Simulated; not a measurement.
## SrHg (Pm-3m): Grüneisen parameters

Wanted: mode Grüneisen parameters of SrHg (Pm-3m).

Program: an electronic-structure code. Level of theory: DFT PBEsol, scalar-relativistic, plane waves, PAW; PAW set soft_1. Results are calculated unless marked as measured.

Most raw output is cut from this account.

### 1. The starting structure

The structure is cubic, space group Pm-3m (No. 221). The conventional cell has a = 3.918 Å, b = 3.918 Å, c = 3.918 Å, α = 90.00°, β = 90.00°, γ = 90.00°. Nearest to Sr lie 8 Hg at 3.39 Å. Nearest to Hg lie 8 Sr at 3.39 Å. Farther neighbours are not listed.

Coordinates:

```cif
data_structure
_symmetry_space_group_name_H-M 'Pm-3m'
_symmetry_Int_Tables_number 221
_cell_length_a 3.9180
_cell_length_b 3.9180
_cell_length_c 3.9180
_cell_angle_alpha 90.000
_cell_angle_beta 90.000
_cell_angle_gamma 90.000
_cell_volume 60.14
loop_
_atom_site_label
_atom_site_type_symbol
_atom_site_symmetry_multiplicity
_atom_site_Wyckoff_symbol
_atom_site_fract_x
_atom_site_fract_y
_atom_site_fract_z
_atom_site_occupancy
Sr1 Sr 1 b 0.50000 0.50000 0.50000 1
Hg1 Hg 1 a 0.00000 0.00000 0.00000 1
```

### 2. The dispersion

The cell comes from relaxations at this level that are not shown. Stability and thermal properties need the whole zone. Linear response on a 4×4×4 q mesh gives force constants as far as a supercell of that size would.

The input, input.yaml:

```yaml
crystal:
  lattice:
    - [3.9180003501, 0.0, 0.0]
    - [0.0, 3.9180003501, 0.0]
    - [0.0, 0.0, 3.9180003501]
  atoms:
    - { symbol: Sr, position: [0.5, 0.5, 0.5] }
    - { symbol: Hg, position: [0.0, 0.0, 0.0] }
kpoints:
  mp_grid: { grid: [12, 12, 12] }
hamiltonian:
  xc: pbesol
  pseudopotentials: { kind: paw, paw: { folder: soft_1 }, xc_functional: pbe }
scf:
  occupations: { method: methfessel_paxton, width: 0.2 }
output:
  eigenvalues: true
phonons:
  method: dfpt
  qmesh: [4, 4, 4]
  temperatures: { t_max: 1000, t_step: 50 }
  qpath:
    path:
      - [[0.0, 0.0, 0.0], [0.0, 0.5, 0.0], [0.5, 0.5, 0.0], [0.0, 0.0, 0.0], [0.5, 0.5, 0.5], [0.0, 0.5, 0.0]]
      - [[0.5, 0.5, 0.5], [0.5, 0.5, 0.0]]
    npoints: 10
```

Started as:

```bash
> dft run input.yaml --threads 4 --pin off --max-ram 10240MiB --backend cpu --events-out ev --progress --plain --runs-dir out
```

It took 8.8 min on 4 threads of Arm Neoverse V1, shared host; peak memory 2.4 GiB.

Numbers from this step:

```yaml
volume_per_atom: 30.07 Å³
gap_on_the_k_mesh: 0 eV
sum_rule_residual_before_enforcement: 3.03e-5 eV/Å²
lowest_frequency_on_the_path: 0 cm⁻¹
point_group: m-3m
highest_frequency_on_the_path_or_at_a_solved_wavevector: 119.6 cm⁻¹
mean_frequency: 70.7 cm⁻¹
debye_temperature_second_moment: 143 K
logarithmic_mean_frequency: 63.6 cm⁻¹
highest_optical_mode_at_the_zone_centre_no_lo_to_term: 90.53 cm⁻¹
lowest_optical_zone_centre_mode: 90.53 cm⁻¹
lowest_mode_on_the_q_mesh_acoustic_modes_at_gamma_apart: 30.14 cm⁻¹
zero_point_energy_per_atom: 13.16 meV
heat_capacity_at_300_k: 24.66 J/(mol atoms K)
vibrational_entropy_at_300_k: 54.69 J/(mol atoms K)
edges_of_the_widest_gap_between_branches_on_path_and_mesh: 51.7, 70.1 cm⁻¹
```

Frequencies (cm⁻¹) solved at each irreducible wavevector; negative means imaginary. Frequencies by wavevector, by row:

```
q in reciprocal lattice units  star  mode 1  mode 2  mode 3  mode 4  mode 5  mode 6
                        0 0 0     1       0       0       0    90.5    90.5    90.5
                     0 0 0.25     6    33.7    33.7    43.2      86      86   101.3
                     0 0 -0.5     3      50    51.1    51.1    78.9    78.9   115.1
                  0 0.25 0.25    12    30.1    42.7    50.8    81.2   101.6   101.9
                  0 0.25 -0.5    12    37.3    43.8    51.2    74.3   102.7   116.2
                  0 -0.5 -0.5     3    31.9    31.9    48.6    70.1   117.5   117.5
               0.25 0.25 0.25     8    41.5    41.5    47.5    98.5   101.3   101.3
               0.25 0.25 -0.5    12    35.6    41.9      50    98.5   101.6   116.5
               0.25 -0.5 -0.5     6      39      39    46.5      96   118.5   118.5
               -0.5 -0.5 -0.5     1    44.6    44.6    44.6   119.6   119.6   119.6
```

Symmetry leaves 10 wavevectors to solve. The lowest mode among them, the acoustic zeros apart, lies at q = (0, 0.25, 0.25) and is real, 30.1 cm⁻¹.

### 3. Relaxing at another volume, volume ratio 0.97

The volume is scaled by 0.97 and held; symmetry leaves nothing to relax, so this is a single point. The modes can then be followed against volume.

input.yaml, the sections that differ from step 2:

```yaml
crystal:
  lattice:
    - [3.878421883, 0.0, 0.0]
    - [0.0, 3.878421883, 0.0]
    - [0.0, 0.0, 3.878421883]
  atoms:
    - { symbol: Sr, position: [0.5, 0.5, 0.5] }
    - { symbol: Hg, position: [0.0, 0.0, 0.0] }
output:
  forces: true
  stress: true
  eigenvalues: true
# kpoints, hamiltonian, scf: as in step 2
# phonons: removed
```

Run time: 1.6 s. Hardware: 4 threads; peak memory 0.38 GiB; 5.8 s of CPU time.

This step gave:

| Property | Result |
| --- | --- |
| pressure | 1.075 GPa |
| volume per atom | 29.17 Å³ |

The run ends at a pressure of 1.08 GPa.

### 4. Phonons at the other volume, volume ratio 0.97

The phonons are repeated at this volume on the same k and q meshes.

input.yaml, the sections that differ from step 3:

```yaml
output:
  eigenvalues: true
phonons:
  method: dfpt
  qmesh: [4, 4, 4]
  temperatures: { t_max: 1000, t_step: 50 }
  qpath:
    path:
      - [[0.0, 0.0, 0.0], [0.0, 0.5, 0.0], [0.5, 0.5, 0.0], [0.0, 0.0, 0.0], [0.5, 0.5, 0.5], [0.0, 0.5, 0.0]]
      - [[0.5, 0.5, 0.5], [0.5, 0.5, 0.0]]
    npoints: 10
# crystal, kpoints, hamiltonian, scf: as in step 3
```

Wall time 7.7 min (4 threads); peak memory 2.4 GiB.

This step gave:

```
sum-rule residual before enforcement                       : 1.08e-5 eV/Å²
highest frequency on the path or at a solved wavevector    : 124.5 cm⁻¹
mean frequency                                             : 74.6 cm⁻¹
Debye temperature (second moment)                          : 151 K
logarithmic mean frequency                                 : 67 cm⁻¹
highest optical mode at the zone centre (no LO-TO term)    : 96.69 cm⁻¹
lowest optical zone-centre mode                            : 96.69 cm⁻¹
lowest mode on the q mesh (acoustic modes at Γ apart)      : 30.45 cm⁻¹
zero-point energy per atom                                 : 13.87 meV
heat capacity at 300 K                                     : 24.63 J/(mol atoms K)
vibrational entropy at 300 K                               : 53.41 J/(mol atoms K)
edges of the widest gap between branches, on path and mesh : 55.1, 75.2 cm⁻¹
```

Frequencies (cm⁻¹) solved at each irreducible wavevector; negative means imaginary. Frequencies by wavevector, by row:

```
q in reciprocal lattice units  star  mode 1  mode 2  mode 3  mode 4  mode 5  mode 6
                        0 0 0     1       0       0       0    96.7    96.7    96.7
                     0 0 0.25     6    35.7    35.7    45.7    91.8    91.8   107.3
                     0 0 -0.5     3      53    54.5    54.5    83.8    83.8   120.8
                  0 0.25 0.25    12    30.4    45.4    54.2    86.5   107.3   107.7
                  0 0.25 -0.5    12    38.2    46.1    54.6    79.2   108.3   122.1
                  0 -0.5 -0.5     3    31.6    31.6    52.1    75.2   123.1   123.1
               0.25 0.25 0.25     8    43.7    43.7      50   104.2   106.9   106.9
               0.25 0.25 -0.5    12    36.7    44.3    53.7   104.3   106.5   122.3
               0.25 -0.5 -0.5     6    40.8    40.8    50.3   100.7   123.8   123.8
               -0.5 -0.5 -0.5     1    47.8    47.8    47.8   124.5   124.5   124.5
```

The highest optical mode at the zone centre (no LO-TO term) is 96.7 cm⁻¹, +6.2 cm⁻¹ against the base run.

### 5. Relaxing at another volume, volume ratio 1.03

The volume is scaled by 1.03 and held; symmetry leaves nothing to relax, so this is a single point. The modes can then be followed against volume.

input.yaml, the sections that differ from step 4:

```yaml
crystal:
  lattice:
    - [3.9567949557, 0.0, 0.0]
    - [0.0, 3.9567949557, 0.0]
    - [0.0, 0.0, 3.9567949557]
  atoms:
    - { symbol: Sr, position: [0.5, 0.5, 0.5] }
    - { symbol: Hg, position: [0.0, 0.0, 0.0] }
output:
  forces: true
  stress: true
  eigenvalues: true
# kpoints, hamiltonian, scf: as in step 4
# phonons: removed
```

It took 1.8 s on 4 threads; peak memory 0.38 GiB.

Numbers from this step:

```
pressure        : -0.9056 GPa
volume per atom : 30.97 Å³
```

The run ends at a pressure of -0.91 GPa.

### 6. Phonons at the other volume, volume ratio 1.03

input.yaml, as its differences from that of step 5:

```diff
@@ -16,4 +16,11 @@
 output:
-  forces: true
-  stress: true
   eigenvalues: true
+phonons:
+  method: dfpt
+  qmesh: [4, 4, 4]
+  temperatures: { t_max: 1000, t_step: 50 }
+  qpath:
+    path:
+      - [[0.0, 0.0, 0.0], [0.0, 0.5, 0.0], [0.5, 0.5, 0.0], [0.0, 0.0, 0.0], [0.5, 0.5, 0.5], [0.0, 0.5, 0.0]]
+      - [[0.5, 0.5, 0.5], [0.5, 0.5, 0.0]]
+    npoints: 10
```

The job ended after 9 min (4 threads; peak memory 2.5 GiB).

This step gave:

```
sum-rule residual before enforcement                       : 5.78e-5 eV/Å²
highest frequency on the path or at a solved wavevector    : 114.9 cm⁻¹
mean frequency                                             : 67.1 cm⁻¹
Debye temperature (second moment)                          : 136 K
logarithmic mean frequency                                 : 60.3 cm⁻¹
highest optical mode at the zone centre (no LO-TO term)    : 84.69 cm⁻¹
lowest optical zone-centre mode                            : 84.69 cm⁻¹
lowest mode on the q mesh (acoustic modes at Γ apart)      : 29.71 cm⁻¹
zero-point energy per atom                                 : 12.47 meV
heat capacity at 300 K                                     : 24.69 J/(mol atoms K)
vibrational entropy at 300 K                               : 55.99 J/(mol atoms K)
edges of the widest gap between branches, on path and mesh : 48.7, 65.3 cm⁻¹
```

The highest optical mode at the zone centre (no LO-TO term) is 84.7 cm⁻¹, -5.8 cm⁻¹ against the base run.

### 7. Grüneisen parameters

The Grüneisen parameter of a mode is minus the logarithmic change of its frequency with volume, −d ln ω / d ln V; weighted by heat capacity it gives the expansion.

Numbers from this step:

| Quantity | Value |
| --- | --- |
| bulk modulus | 33 GPa |

The phonon branches at the labelled points (cm⁻¹):

```
    point  branch 1  branch 2  branch 3  branch 4  branch 5  branch 6
        Γ         0         0         0        90        90        90
  halfway        34        34        43        86        86       101
        X        50        51        51        79        79       115
  halfway        37        44        51        74       103       116
        M        32        32        49        70       118       118
  halfway        30        43        51        81       102       102
        Γ         0         0         0        90        90        90
  halfway        42        42        48        98       101       101
        R        45        45        45       120       120       120
  halfway        36        42        50        98       102       116
        X        50        51        51        79        79       115
jump to R        45        45        45       120       120       120
  halfway        39        39        46        96       118       118
        M        32        32        49        70       118       118
```

The same for volume x 0.97:

```
point  branch 1  branch 2  branch 3  branch 4  branch 5  branch 6
    Γ         0         0         0        97        97        97
    X        53        54        54        84        84       121
    M        32        32        52        75       123       123
    Γ         0         0         0        97        97        97
    R        48        48        48       124       124       124
    X        53        54        54        84        84       121
    R        48        48        48       124       124       124
    M        32        32        52        75       123       123
```

The same for volume x 1.03:

```
point  branch 1  branch 2  branch 3  branch 4  branch 5  branch 6
    Γ         0         0         0        85        85        85
    X        47        48        48        74        74       110
    M        32        32        45        65       112       112
    Γ         0         0         0        85        85        85
    R        42        42        42       115       115       115
    X        47        48        48        74        74       110
    R        42        42        42       115       115       115
    M        32        32        45        65       112       112
```

Mode Grueneisen parameter -dln(w)/dln(V), modes matched by rank; at Γ the acoustic branches take the value of a neighbouring point of the path. Mode grüneisen parameters along the path, in :

```
    point  branch 1  branch 2  branch 3  branch 4  branch 5  branch 6
        Γ      1.85      1.85      1.65      2.21      2.21      2.21
  halfway      1.98      1.98      1.85      2.17      2.17      1.96
        X      1.90      2.15      2.15      2.05      2.05      1.59
  halfway      0.80      1.71      2.15      2.13      1.75      1.65
        M     -0.16     -0.16      2.33      2.35      1.53      1.53
  halfway      0.39      2.07      2.16      2.11      1.87      1.80
        Γ      0.84      1.81      1.97      2.21      2.21      2.21
  halfway      1.77      1.77      1.72      1.88      1.77      1.77
        R      2.27      2.27      2.27      1.34      1.34      1.34
  halfway      1.03      1.91      2.40      1.87      1.56      1.60
        X      1.90      2.15      2.15      2.05      2.05      1.59
jump to R      2.27      2.27      2.27      1.34      1.34      1.34
  halfway      1.49      1.49      2.65      1.60      1.45      1.45
        M     -0.16     -0.16      2.33      2.35      1.53      1.53
```

(dS/dlnV)/C_V. Thermodynamic Grueneisen parameter against temperature:

```
temperature (K)  thermodynamic Grueneisen parameter
             50                                1.73
            100                                1.75
            150                                1.75
            200                                1.75
            250                                1.75
            300                                1.75
            350                                1.75
            400                                1.75
            450                                1.75
            500                                1.75
            550                                1.75
            600                                1.75
            650                                1.75
            700                                1.75
            750                                1.75
            800                                1.75
            850                                1.75
            900                                1.75
            950                                1.75
           1000                                1.75
```

Gamma C_V/(B V) at the static volume. Table of volume expansion by temperature:

```
temperature (K)  volume expansion (1e-6/K)
             50                       51.0
            100                       66.0
            150                       69.7
            200                       71.1
            250                       71.7
            300                       72.1
            350                       72.3
            400                       72.4
            450                       72.5
            500                       72.6
            550                       72.7
            600                       72.7
            650                       72.7
            700                       72.8
            750                       72.8
            800                       72.8
            850                       72.8
            900                       72.8
            950                       72.8
           1000                       72.8
```

### 8. Results

```json
{
 "bulk modulus": "33 GPa",
 "thermodynamic Grüneisen parameter at 300 K": "1.747",
 "volume expansion at 300 K, estimated": "72.1 × 10⁻⁶ K⁻¹"
}
```

By this estimate the volume grows by 72.1 × 10⁻⁶ per kelvin at 300 K. The highest optical mode at Γ goes from 97 to 85 cm⁻¹ as the cell grows, a Grüneisen parameter of 2.21. Mode parameters on the path run from -0.16 to 2.6, with a median of 1.9. Branches are matched by rank, so values near crossings are rough. The expansion is the Grüneisen estimate at the static volume, with the static bulk modulus. With no gap, or one that is small against the smearing, the frequencies hang on the k mesh and the smearing, most of all near Kohn anomalies. Spin-orbit coupling is left out, which can matter for the heavy elements here. The PAW files were made for PBE and serve the other functionals too.

[Logs are printed without paths, hosts, clocks, repeated set-up lines and the standing remarks that a program may print on its own settings, such as how far it seeks lower states.]

[Hosts, paths, dates, database ids (printed as entryN), source tags and the programs' standing remarks are cut or masked in the printed files.]
